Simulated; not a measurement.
## AlAs (F-43m): gap on mesh against volume, fitted and tested on a withheld row

System: AlAs (F-43m), 1 Al and 1 As in the cell. From the study “AlAs (F-43m): zone-centre modes under pressure”.

Method: DFT LDA, scalar-relativistic, plane waves, PAW; PAW set soft_1. Settings shared by all rows: cutoff 420 eV. The PAW files were made for PBE; the program adapts parts of them to the functional of the run, but their partial waves stay those of PBE, an approximation that was not tested in this session. Only the zone centre was solved, so an instability at another wavevector cannot show here.

Each row is one cell with its response, relaxed at fixed volume as far as symmetry leaves anything free; energies are extrapolated to zero smearing, and E0 is that at rest; shape and atoms are relaxed in each cell where symmetry leaves them free.

The table, with one value held back:

```tsv
volume (Å³/atom)	gap on mesh (eV)
20.064	1.1299
20.51	1.1737
20.956	1.2150
21.402	?
21.847	1.2904
22.07	1.3079
22.293	1.3249
22.739	1.3574
23.185	1.3880
23.631	1.4170
```

**Question.** Fit the rows given and predict the gap on mesh at volume = 21.402 Å³/atom.

**Law.** While the same band edges bound the gap, it moves smoothly with the deformation; a parabola in u = ln(V/22.07) holds the slope and its change. In symbols, E_g = c0 + c1 u + c2 u², with gap on mesh in eV.

**Fit.** Least squares on 9 rows gives c0 = 1.3079, c1 = 1.70885 and c2 = -1.66459.

```tsv
volume (Å³/atom)	u	computed	fit	computed − fit
20.064	-0.095292	1.1299	1.12994	-0.00004
20.51	-0.073307	1.1737	1.17368	0.00002
20.956	-0.051794	1.2150	1.21493	0.00007
21.847	-0.010156	1.2904	1.29037	0.00003
22.07	0	1.3079	1.30790	0.00000
22.293	0.010054	1.3249	1.32491	-0.00001
22.739	0.029862	1.3574	1.35745	-0.00005
23.185	0.049286	1.3880	1.38808	-0.00008
23.631	0.06834	1.4170	1.41691	0.00009
```

The slope at u = 0 is 1.71 eV per unit of ln V, the volume deformation potential of the gap.

**Prediction.** At volume = 21.402 Å³/atom, u = -0.030735, so the law predicts 1.25381 eV. The computed value is 1.2538 eV, within one unit of its last digit of the prediction. The row lies between fitted rows, so this is an interpolation. The miss is of the size of the rounding of the printed values.

Measured cost of this study's runs, whether or not they are used above (LDA, AlAs, 2 atoms, cutoff 420 eV), all on 4 threads of AMD EPYC 7B13 (Zen 3), shared host:

| run | k-mesh | runs | wall time |
| --- | --- | --- | --- |
| cell relaxation | 8×8×8 | 1 | 2.3 s |
| cell relaxation | 12×12×12 | 1 | 2.4 s |
| DFPT phonons and Raman tensors | 12×12×12 | 1 | 96 s |
| SCF | 12×12×12 | 9 | 1.1 to 1.4 s each |
| DFPT phonons | 12×12×12 | 9 | 27 to 32 s each |

[Logs are printed without paths, hosts, clocks, repeated set-up lines and the standing remarks that a program may print on its own settings, such as how far it seeks lower states.]

[Hosts, paths, dates, database ids (printed as entryN), source tags and the programs' standing remarks are cut or masked in the printed files.]
